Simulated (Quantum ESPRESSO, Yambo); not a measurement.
Related calculations, starting from CdSe (F-43m).

```
Cd Se
1.0
     0.00000    3.02500    3.02500
     3.02500    0.00000    3.02500
     3.02500    3.02500    0.00000
Cd Se
1 1
Direct
  0.00000 0.00000 0.00000
  0.75000 0.75000 0.75000
```

The lattice is a measured one from papers, the positions are the Materials Project's; both are kept fixed.

Binding of the lowest exciton below the direct gap on several meshes. The term is the screened Coulomb energy of one cell of the mesh. Program: Yambo 5.3.0.

```csv
run,mesh cell's Coulomb term (eV),binding (eV)
4×4×4,0.08071,0.064
6×6×6,0.1242,0.102
8×8×8,0.1358,0.114
```

Question: Fit the values against the mesh cell's Coulomb term by a straight line and predict the withheld run, 10×10×10 (mesh cell's Coulomb term = 0.1285). How good is the prediction?

Least squares: the means are x = 0.1136 and y = 0.094 eV; Σ(x − x̄)(y − ȳ) = 0.001504 and Σ(x − x̄)² = 0.001687, so the slope is 0.8916.

binding: -0.008 +0.8916 x eV, with an r.m.s. residual of 0.001 eV. It predicts 0.107 eV; the run gave 0.109 eV, a miss of +0.002 eV, 4 % of the range of the series. The prediction is good.

The binding follows the mesh's own term while the mesh is too coarse to resolve the exciton, and levels off only beyond that, so no converged binding can be read from this line.

Limits: not at the basis limit; mesh may overstate the screening; no spin-orbit coupling.

Wall times in the study that this comes from, which may hold more runs than are used here (PBE, CdSe, 2 atoms, cutoff 104 Ry), all on 4 MPI ranks of Arm Neoverse V1, shared host:

| program | run | k-mesh | bands | empty bands | wall time |
| --- | --- | --- | --- | --- | --- |
| Quantum ESPRESSO's pw.x | SCF | 6×6×6 | – | – | 18 s |
| Quantum ESPRESSO's pw.x | states at fixed density | 6×6×6 | 34 | – | 6.4 s |
| Quantum ESPRESSO's pw.x | states at fixed density | 8×8×8 | 34 | – | 12 s |
| Quantum ESPRESSO's pw.x | states at fixed density | 10×10×10 | 34 | – | 17 s |

Each time is that of one step. Some steps read the files of earlier runs, which need not all be listed here.

[Paths, hosts, dates, memory and timing lines, banners, echoed tables and standing remarks are left out of the program output.]

[Logs are printed without paths, hosts, clocks, repeated set-up lines and the standing remarks that a program may print on its own settings, such as how far it seeks lower states.]

[Runs of the session that timed out or met a known fault of the program may be left out.]

[Hosts, paths, dates, database ids (printed as entryN), source tags and the programs' standing remarks are cut or masked in the printed files.]

[This study's Quantum ESPRESSO runs used version 7.5.]
